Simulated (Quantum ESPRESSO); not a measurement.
# Angle-resolved view of monolayer T-TaS2

How far below the vacuum do the levels of monolayer T-TaS2 lie, and where along the normal do they sit? The plain 1×1 cell leaves out the charge-density wave that the real sheet forms.

Main program and level: Quantum ESPRESSO 7.5; DFT, PBE, plane waves, ultrasoft GBRV pseudopotentials, scalar-relativistic, in the first sound run; inputs show where later runs differ.

Report form: the programs' logs are mostly left out.

**1. Set-up**

Symmetry: P-3m1, No. 164, trigonal system. Conventional cell: a = 3.350 Å, b = 3.350 Å, c = 5.860 Å, α = 90.00°, β = 90.00°, γ = 120.00°. Nearest to Ta lie 6 S at 2.43 Å. S has 3 Ta at 2.43 Å nearest. Farther neighbours and most contacts between anions are not listed.

Coordinates:

```cif
data_structure
_symmetry_space_group_name_H-M 'P 1'
_symmetry_Int_Tables_number 1
_cell_length_a 3.3500
_cell_length_b 3.3500
_cell_length_c 5.8600
_cell_angle_alpha 90.000
_cell_angle_beta 90.000
_cell_angle_gamma 120.000
_cell_volume 56.95
loop_
_atom_site_label
_atom_site_type_symbol
_atom_site_fract_x
_atom_site_fract_y
_atom_site_fract_z
_atom_site_occupancy
Ta1 Ta 0.00000 0.00000 0.00000 1
S2 S 0.66667 0.33333 0.75000 1
S3 S 0.33333 0.66667 0.25000 1
```

**2. The crystal that the slab is cut from: self-consistent run**

The crystal itself, as given and without relaxation, is the reference for what the surface changes.

Input file scf.in:

```
&control
  calculation = 'scf'
  prefix = 'pes'
  outdir = './tmp'
  pseudo_dir = './pp'
  tprnfor = .true.
  tstress = .true.
/
&system
  ibrav = 0
  nat = 3
  ntyp = 2
  ecutwfc = 40.0
  ecutrho = 200.0
  occupations = 'smearing'
  nbnd = 25
  smearing = 'fd'
  degauss = 0.00147
/
&electrons
  conv_thr = 1.8e-08
  mixing_beta = 0.5
  electron_maxstep = 120
/
ATOMIC_SPECIES
Ta 180.9479 ta_pbe_v1.uspp.F.UPF
S 32.0600 s_pbe_v1.4.uspp.F.UPF
CELL_PARAMETERS angstrom
 3.350000000 0.000000000 0.000000000
 -1.675000000 2.901185103 0.000000000
 0.000000000 0.000000000 5.860000000
ATOMIC_POSITIONS crystal
Ta 0.000000000 0.000000000 0.000000000
S 0.666666667 0.333333333 0.750000000
S 0.333333333 0.666666667 0.250000000
K_POINTS automatic
12 12 6 0 0 0
```

On the command line:

```sh
> OMP_NUM_THREADS=1 mpirun -n 4 pw.x -nk 4 -in scf.in > scf.out
```

Elapsed: 23 s, on 4 MPI ranks of Intel Xeon Platinum 8259CL at 2.50GHz (Skylake/Cascade Lake), shared host; 90 s of CPU time.

Numbers from this step:

```yaml
free_energy: -2589.0885 eV
fermi_energy: 10.72 eV
pressure: 8.539 GPa
```

The run ends at a pressure of 8.54 GPa, with forces up to 1.2 eV/Å.

**3. The crystal that the slab is cut from: levels for the DOS**

The levels for the density of states are solved on the fixed potential, without another SCF cycle.

nscf.in, as its differences from scf.in of step 2:

```diff
@@ -1,3 +1,3 @@
 &control
-  calculation = 'scf'
+  calculation = 'nscf'
   prefix = 'pes'
@@ -5,4 +5,3 @@
   pseudo_dir = './pp'
-  tprnfor = .true.
-  tstress = .true.
+  verbosity = 'high'
 /
@@ -23,2 +22,3 @@
   electron_maxstep = 120
+  diago_full_acc = .true.
 /
```

On the command line:

```sh
> OMP_NUM_THREADS=1 mpirun -n 4 pw.x -nk 4 -in nscf.in > nscf.out
```

It took 20 s on 4 MPI ranks; 78 s of CPU time.

**4. Projected DOS and spectra**

projwfc.x splits the states by atom and shell, which the spectra need, since each shell has its own cross section.

Input file projwfc.in:

```
&projwfc
  prefix = 'pes'
  outdir = './tmp'
  filpdos = 'pes'
  ngauss = 0
  degauss = 0.00735
  DeltaE = 0.05
  Emin = -19.28
  Emax = 22.72
/
```

On the command line:

```sh
> OMP_NUM_THREADS=1 mpirun -n 4 projwfc.x -nk 4 -in projwfc.in > projwfc.out
```

Wall time 2.6 s (4 MPI ranks); 9.8 s of CPU time.

This step gave:

```
zero of energy                                 : Fermi level
share of occupied states in no projected shell : 0.007 of the occupied states in the window
DOS at the Fermi level                         : 1.642 states/eV/cell
```

This run's widths, added to any smearing of the DOS itself: Gaussian 0.45 eV, Lorentzian 0.05 eV plus 0.08 an eV of depth. Intensity against binding energy, zero at the Fermi level; values in % of the maximum within 13 eV:

```csv
binding energy (eV),21.2 eV,150 eV,1486.7 eV,5950 eV
-1.0,1.02,1.13,1.18,1.22
-0.5,2.29,1.81,2.63,2.82
0.0,26.1,11.3,30.6,34.3
0.5,34.8,17.2,40.3,44.7
1.0,19.0,14.4,20.4,21.2
1.5,19.0,25.9,16.0,13.0
2.0,36.2,53.0,28.9,22.1
2.5,53.1,77.6,43.8,34.7
3.0,49.6,70.0,42.7,35.6
3.5,56.1,68.0,53.4,49.5
4.0,94.8,97.2,94.3,91.8
4.5,76.9,77.1,77.4,76.5
5.0,56.3,61.4,56.6,56.4
5.5,53.9,60.2,53.7,53.6
6.0,41.5,46.0,42.8,44.1
6.5,28.0,31.1,29.6,31.4
7.0,15.2,16.9,16.4,17.7
7.5,6.00,7.09,7.12,7.76
8.0,2.94,3.95,4.18,4.69
8.5,1.86,2.95,3.35,3.89
9.0,1.32,2.60,3.16,3.81
9.5,0.995,2.57,3.35,4.17
10.0,0.784,2.82,3.91,4.97
10.5,0.637,3.42,4.97,6.43
11.0,0.529,4.61,6.94,9.10
11.5,-,7.06,10.9,14.4
12.0,-,12.8,20.1,26.6
12.5,-,27.1,42.7,56.7
13.0,-,47.1,75.3,99.9
13.5,-,47.6,76.9,103
14.0,-,31.1,49.8,67.5
14.5,-,18.7,29.4,40.9
15.0,-,11.4,17.7,25.0
15.5,-,6.62,10.3,14.4
16.0,-,4.05,6.26,8.69
16.5,-,2.74,4.22,5.80
```

Maxima picked by a test of local sharpness, so broad peaks and shoulders can be missing; peaks within 0.45 eV of a curve's cut are left out. Valence peaks, by row:

```csv
photon energy (eV),binding energy (eV),height (% of the maximum within 13 eV),main shell,its share (%)
21.2,4.148,100,Ta 5d,54.34
21.2,2.648,55.47,S 3p,68.85
21.2,0.2977,38.36,Ta 5d,82.51
150,13.25,51.03,S 3s,95.81
150,5.248,62.2,S 3p,88.96
150,4.098,100,S 3p,89.31
150,2.648,80,S 3p,94.13
150,0.3477,17.75,S 3p,74.85
1487,13.25,82.13,S 3s,82.67
1487,4.148,100,Ta 5d,67.23
1487,2.698,46.68,Ta 5d,45.19
1487,0.2977,44.78,Ta 5d,87.42
5950,13.25,109.1,S 3s,81.42
5950,4.148,97.95,Ta 5d,80.3
5950,2.748,37.94,Ta 5d,65
5950,0.2977,49.97,Ta 5d,91.66
```

Recipe: projected DOS times atomic cross section and asymmetry factor (linear light, 0° from the polarisation), occupied states only, Fermi edge at 300 K, a Lorentzian width of 0.05 eV growing by 0.08 eV per eV of binding energy, and a resolution of 0.45 eV. The files freeze Ta 4f, so the spectra stop above those lines. Curves are cut 10 eV under the photon energy, above any shell that the free atom's threshold puts out of reach, or at the lower edge of the window: 11.2 eV at 21.2 eV, 16.9 eV at 150 eV, 16.9 eV at 1486.7 eV and 16.9 eV at 5950 eV. Matrix elements of the solid and inelastic losses aren't modelled, nor non-dipole terms, which matter above 3 keV.

How the area divides among the shells (%):

```csv
shell,21.2 eV,150 eV,1486.7 eV,5950 eV
Ta 6s,0.0,0.4,1.4,4.2
Ta 6p,0.7,0.1,1.1,3.0
Ta 5d,49.1,3.8,44.3,46.8
S 3s,0.0,26.9,35.3,41.7
S 3p,50.2,68.8,18.0,4.3
```

Cross sections used, in Mb an electron:

```csv
shell,21.2 eV,150 eV,1486.7 eV,5950 eV
Ta 6s,0.025,0.0056,2.3e-4,2.0e-5
Ta 6p,0.22,0.0016,8.8e-5,6.7e-6
Ta 5d,5.2,0.0093,0.0012,4.0e-5
S 3s,-,0.067,9.8e-4,3.4e-5
S 3p,1.1,0.071,2.5e-4,2.5e-6
```

At the Fermi level the DOS is 1.64 states/eV a cell, and on the broadened curves Ta 5d holds 71 % of the total there.

**5. Relaxing the atoms**

System of this step: TaS2. The cell holds 3 atoms: 2 S and 1 Ta. Its edges and angles: a = 3.350 Å, b = 3.350 Å, c = 17.930 Å, α = 90.0°, β = 90.0°, γ = 120.0°. It derives from TaS2. How the cell was made: sheets cut from a layered crystal; 1 sheet. Regions: L1, 1 atom (1 S); L2, 1 atom (1 Ta); L3, 1 atom (1 S). Vacuum lies along c.

Levels and vacuum steps follow bond lengths, so the atoms are relaxed first. A dispersion term is on.

Input file relax.in:

```
&control
  calculation = 'relax'
  prefix = 'pes'
  outdir = './tmp'
  pseudo_dir = './pp'
  tprnfor = .true.
  nstep = 45
  forc_conv_thr = 0.00117
/
&system
  ibrav = 0
  nat = 3
  ntyp = 2
  ecutwfc = 40.0
  ecutrho = 200.0
  occupations = 'smearing'
  nbnd = 21
  smearing = 'fd'
  degauss = 0.00147
  nspin = 2
  starting_magnetization(2) = -0.046
  vdw_corr = 'dft-d3'
  dftd3_version = 4
/
&electrons
  conv_thr = 1.8e-08
  mixing_beta = 0.3
  electron_maxstep = 120
  mixing_mode = 'local-TF'
/
&ions
/
ATOMIC_SPECIES
S 32.0600 s_pbe_v1.4.uspp.F.UPF
Ta 180.9479 ta_pbe_v1.uspp.F.UPF
CELL_PARAMETERS angstrom
 3.350000000 0.000000000 0.000000000
 -1.675000000 2.901185103 0.000000000
 0.000000000 0.000000000 17.930000000
ATOMIC_POSITIONS crystal
S 0.333333333 0.666666667 0.581706637
Ta 0.000000000 0.000000000 0.500000000
S 0.666666667 0.333333333 0.418293363
K_POINTS automatic
6 6 1 0 0 0
```

On the command line:

```sh
> OMP_NUM_THREADS=1 mpirun -n 4 pw.x -nk 4 -in relax.in > relax.out
```

It took 2.4 min on 4 MPI ranks.

Relaxation path:

```csv
step,energy less that of the first step (eV),largest force (eV/Å)
1,0.0000,1.0342
2,-0.0362,0.6682
3,-0.0588,0.3051
4,-0.0656,0.0468
5,-0.0658,0.0023
```

The atoms that moved most (Å):

```csv
atom,dx,dy,dz,length
S3,0.000,0.000,-0.068,0.068
S1,0.000,0.000,0.068,0.068
```

The relaxed structure:

```cif
data_structure
_symmetry_space_group_name_H-M 'P 1'
_symmetry_Int_Tables_number 1
_cell_length_a 3.3500
_cell_length_b 3.3500
_cell_length_c 17.9300
_cell_angle_alpha 90.000
_cell_angle_beta 90.000
_cell_angle_gamma 120.000
_cell_volume 174.26
loop_
_atom_site_label
_atom_site_type_symbol
_atom_site_fract_x
_atom_site_fract_y
_atom_site_fract_z
_atom_site_occupancy
S1 S 0.33333 0.66667 0.58550 1
Ta2 Ta 0.00000 0.00000 0.50000 1
S3 S 0.66667 0.33333 0.41450 1
```

Numbers from this step:

* free energy: -2590.0131 eV
* Fermi energy: 0.2613 eV

The relaxation ends 22 meV an atom lower, with a largest force of 0.0023 eV/Å.

**6. Self-consistent run**

The self-consistent run comes first.

Input file scf.in:

```
&control
  calculation = 'scf'
  prefix = 'pes'
  outdir = './tmp'
  pseudo_dir = './pp'
  tprnfor = .true.
/
&system
  ibrav = 0
  nat = 3
  ntyp = 2
  ecutwfc = 40.0
  ecutrho = 200.0
  occupations = 'smearing'
  nbnd = 21
  smearing = 'fd'
  degauss = 0.00147
  nspin = 2
  starting_magnetization(2) = -0.046
/
&electrons
  conv_thr = 1.8e-08
  mixing_beta = 0.3
  electron_maxstep = 120
  mixing_mode = 'local-TF'
/
ATOMIC_SPECIES
S 32.0600 s_pbe_v1.4.uspp.F.UPF
Ta 180.9479 ta_pbe_v1.uspp.F.UPF
CELL_PARAMETERS angstrom
 3.350000240 0.000000000 0.000000000
 -1.675000120 2.901183960 0.000000000
 0.000000000 0.000000000 17.930001930
ATOMIC_POSITIONS crystal
S 0.333333330 0.666666670 0.585496010
Ta 0.000000000 0.000000000 0.500000000
S 0.666666670 0.333333330 0.414503990
K_POINTS automatic
12 12 1 0 0 0
```

On the command line:

```sh
> OMP_NUM_THREADS=1 mpirun -n 4 pw.x -nk 4 -in scf.in > scf.out
```

It took 58 s on 4 MPI ranks.

Numbers from this step:

```
free energy  : -2589.2133 eV
Fermi energy : 0.1443 eV
site moments : 0, 0.0014, 0 μB
```

**7. Planar potential and vacuum level**

pp.x writes the bare plus Hartree potential and average.x takes its planar mean, whose flat part in the vacuum is the vacuum level.

Input file pp.in:

```
&inputpp
  prefix = 'pes'
  outdir = './tmp'
  filplot = 'v.dat'
  plot_num = 11
/
```

Input file average.in:

```
1
v.dat
1.0
400
3
3.779
```

On the command line:

```sh
> OMP_NUM_THREADS=1 pp.x -in pp.in > pp.out
> OMP_NUM_THREADS=1 average.x < average.in > average.out
```

The job ended after 4.7 s (1 MPI rank).

Numbers from this step:

```yaml
work_function_upper_face: 5.008 eV
work_function_lower_face: 5.008 eV
```

From the Fermi level. The planar mean, electrostatic potential by z:

z (Å), planar mean, electrostatic potential (eV) and a bar from the least value:
```
      0.0        5.0 ##############################
      0.5        5.0 ##############################
      1.0        5.0 ##############################
      1.5        5.0 ##############################
      2.0        5.0 ##############################
      2.5        5.0 ##############################
      3.0        5.0 ##############################
      3.5        5.0 ##############################
      4.0        5.0 ##############################
      4.5        5.0 ##############################
      5.0        5.0 ##############################
      5.5        4.9 ##############################
      6.0        4.5 #############################
      6.5        2.6 ##########################
      7.0       -5.6 ############
      7.5      -12.4 
      8.0       -7.3 #########
      8.5       -7.1 #########
      9.0       -7.4 #########
      9.5       -7.0 #########
     10.0       -8.0 ########
     10.5      -12.3 
     11.0       -3.9 ###############
     11.5        3.1 ###########################
     12.0        4.6 #############################
     12.5        4.9 ##############################
     13.0        5.0 ##############################
     13.5        5.0 ##############################
     14.0        5.0 ##############################
     14.5        5.0 ##############################
     15.0        5.0 ##############################
     15.5        5.0 ##############################
     16.0        5.0 ##############################
     16.5        5.0 ##############################
     17.0        5.0 ##############################
     17.5        5.0 ##############################
```

(Part 1 of 3 ends here.)

[Logs are printed without paths, hosts, clocks, repeated set-up lines and the standing remarks that a program may print on its own settings, such as how far it seeks lower states.]

[Hosts, paths, dates, database ids (printed as entryN), source tags and the programs' standing remarks are cut or masked in the printed files.]

[Maps of the electrostatic potential energy from the unnamed code leave out the sawtooth potential of an applied field or a dipole correction, so their vacuum need not be flat; work functions include it.]
